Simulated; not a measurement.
BrNO (P2_1/c), computed twice by G0W0.

It takes space group P2_1/c (No. 14, monoclinic). The conventional cell has a = 6.493 Å, b = 6.262 Å, c = 7.954 Å, α = 90.00°, β = 124.54°, γ = 90.00°. Nearest to Br lie 1 N at 2.45 Å. N has 1 O at 1.13 Å nearest. O has 1 N at 1.13 Å nearest. Farther neighbours and most contacts between anions are not listed.

```
Br N O
1.0
     6.49287    0.00000    0.00000
     0.00000    6.26162    0.00000
    -4.50993    0.00000    6.55240
Br N O
4 4 4
Direct
  0.81493 0.65301 0.06930
  0.18507 0.15301 0.43070
  0.18507 0.34699 0.93070
  0.81493 0.84699 0.56930
  0.75355 0.17606 0.37850
  0.24645 0.67606 0.12150
  0.24645 0.82394 0.62150
  0.75355 0.32394 0.87850
  0.72930 0.32129 0.44947
  0.27070 0.82129 0.05053
  0.27070 0.67871 0.55053
  0.72930 0.17871 0.94947
```

The cell is the Materials Project's (PBE, PBE+U or r2SCAN) relaxed one; the ions were relaxed with PBE or PBE+U in the database cell.

The first (start PBE, 2×2×2 mesh, 1002 empty bands, screening to 140 eV, PAW set soft_1 files; 1 × NVIDIA H100 80GB HBM3 (shared by 6 runs) with 2 threads of AMD EPYC 7R13 (Zen 3), shared host) gave, on its mesh: starting gap 1.48 eV, G0W0 gap 3.27 eV, RPA ε∞ (mean) 4.02, 29 s.

The second gave: starting gap 4.17 eV, G0W0 gap 4.55 eV, RPA ε∞ (mean) 2.55, 2.7 min.

Question: What was changed in the input? Choose among start, files, mesh, bands and cutoff, frequency model or another key.

Changed: start from PBE to PBE with 60 % screened exact exchange. A jump of this size in the start, with ε∞ moving the other way, marks another functional. Other changes could give like numbers; this is the one that was made.

Limits: not at the basis limit; no spin-orbit coupling; coarse k mesh.

[Paths, hosts, dates, memory and timing lines, banners, echoed tables and standing remarks are left out of the program output.]

[Logs are printed without paths, hosts, clocks, repeated set-up lines and the standing remarks that a program may print on its own settings, such as how far it seeks lower states.]

[Runs of the session that timed out or met a known fault of the program may be left out.]

[Cells called generated may have been cut or substituted from an entry of the Crystallography Open Database or the Materials Project.]

[Hosts, paths, dates, database ids (printed as entryN), source tags and the programs' standing remarks are cut or masked in the printed files.]
